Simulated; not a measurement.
The compound is NaTiS2 (P-3m1).

It takes space group P-3m1 (No. 164, trigonal). The conventional cell has a = 3.557 Å, b = 3.557 Å, c = 6.721 Å, α = 90.00°, β = 90.00°, γ = 120.00°. Nearest to Na lie 6 S at 2.83 Å. Ti has 6 S at 2.50 Å nearest. Nearest to S lie 3 Ti at 2.50 Å and 3 Na at 2.83 Å. Farther neighbours and most contacts between anions are not listed.

```xyz
4
Lattice="-2.5154 2.5154 0.0000 2.5154 0.0000 -2.5154 -3.8803 -3.8803 -3.8803" Properties=species:S:1:pos:R:3 pbc="T T T"
Na   -1.9401   -1.9401   -1.9401
Ti    0.0000    0.0000    0.0000
S    -3.8998   -1.3843   -3.8998
S     0.0195    0.0195   -2.4959
```

The cell and positions are those that the Materials Project relaxed with its own functionals (PBE, PBE+U or r2SCAN), kept fixed. PAW set soft_2, made with PBE.

A constrained-RPA run (non-magnetic LDA; Ti d, bands v1 to c4, 6×6×4 mesh, medium accuracy) builds 5 functions on bands 3.6 eV wide, with 1.0 electrons in the window. The bare on-site interaction is 12.8 eV and the bare J 0.40 eV.

Question: Estimate U, U′ and J.

On the Ti d shell, U = 2.48 eV (19 % of the bare value), U′ = 1.84 eV, J = 0.30 eV.

The parent state is non-magnetic and the interaction static (zero frequency); U depends on the window and the orbitals, so it belongs to this model alone.

The run (SCF and constrained RPA, LDA, NaTiS2, 4 atoms, k-mesh 12×12×4, cutoff 420 eV, screening k-mesh 6×6×4) took 8 min on 4 threads of Arm Neoverse V2, shared host.

[Paths, hosts, dates, memory and timing lines, banners, echoed tables and standing remarks are left out of the program output.]

[Logs are printed without paths, hosts, clocks, repeated set-up lines and the standing remarks that a program may print on its own settings, such as how far it seeks lower states.]

[Runs of the session that timed out or met a known fault of the program may be left out.]

[Hosts, paths, dates, database ids (printed as entryN), source tags and the programs' standing remarks are cut or masked in the printed files.]
